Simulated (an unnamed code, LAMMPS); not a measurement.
# Settings and their price: glassy 75Sc2O3-25SiO2 (mol %) (72 atoms)

Density of this cell: 3.40 g/cm³. The cell holds 72 atoms: 24 Sc, 4 Si and 44 O. Its edges and angles: a = 9.748 Å, b = 9.748 Å, c = 9.748 Å, α = 90.0°, β = 90.0°, γ = 90.0°. 72 atoms (24 Sc, 4 Si, 44 O) placed at random at 3.36 g/cm³, melted at 4000 K for 10 ps at fixed volume with the Morse and Coulomb pair potential with partial charges (Pedone, Malavasi, Menziani, Cormack and Segre, J. Phys. Chem. B 110, 11780 (2006)). Quenched from 4000 K to 300 K at 20 K/ps and fixed volume, held 10 ps at zero pressure.

Geometry: as in the input.

Reference run: Kohn-Sham DFT, PBE, PAW (set soft_2), plane waves (unnamed code), cutoff 420 eV, Γ point, gaussian smearing of 0.05 eV.

| Property | Result |
| --- | --- |
| r.m.s. force component | 0.8315 eV/Å |
| pressure | -0.2168 GPa |
| gap (highest filled to lowest empty level) | 3.211 eV |
| SCF cycles | 10 |
| time | 15 s on 4 threads of Arm Neoverse V1, shared host |

Variants, in no order:
A. k-mesh 2×2×2
B. cutoff 200 eV
C. charge +1 (smearing 0.025 eV, spin polarised)
D. support functions medium
E. functional BLYP

**Question.** Rank the variants by how far their forces lie from the reference's, least first.

D, A, E, C, B.

```tsv
variant	Δ force, r.m.s. (meV/Å)	share of r.m.s. force (%)
D. support functions medium	0.55	0.0661
A. k-mesh 2×2×2	16.5	1.99
E. functional BLYP	43.6	5.24
C. charge +1 (smearing 0.025 eV, spin polarised)	142	17.0
B. cutoff 200 eV	370	44.6
```

[Logs are printed without paths, hosts, clocks, repeated set-up lines and the standing remarks that a program may print on its own settings, such as how far it seeks lower states.]

[Hosts, paths, dates, database ids (printed as entryN), source tags and the programs' standing remarks are cut or masked in the printed files.]
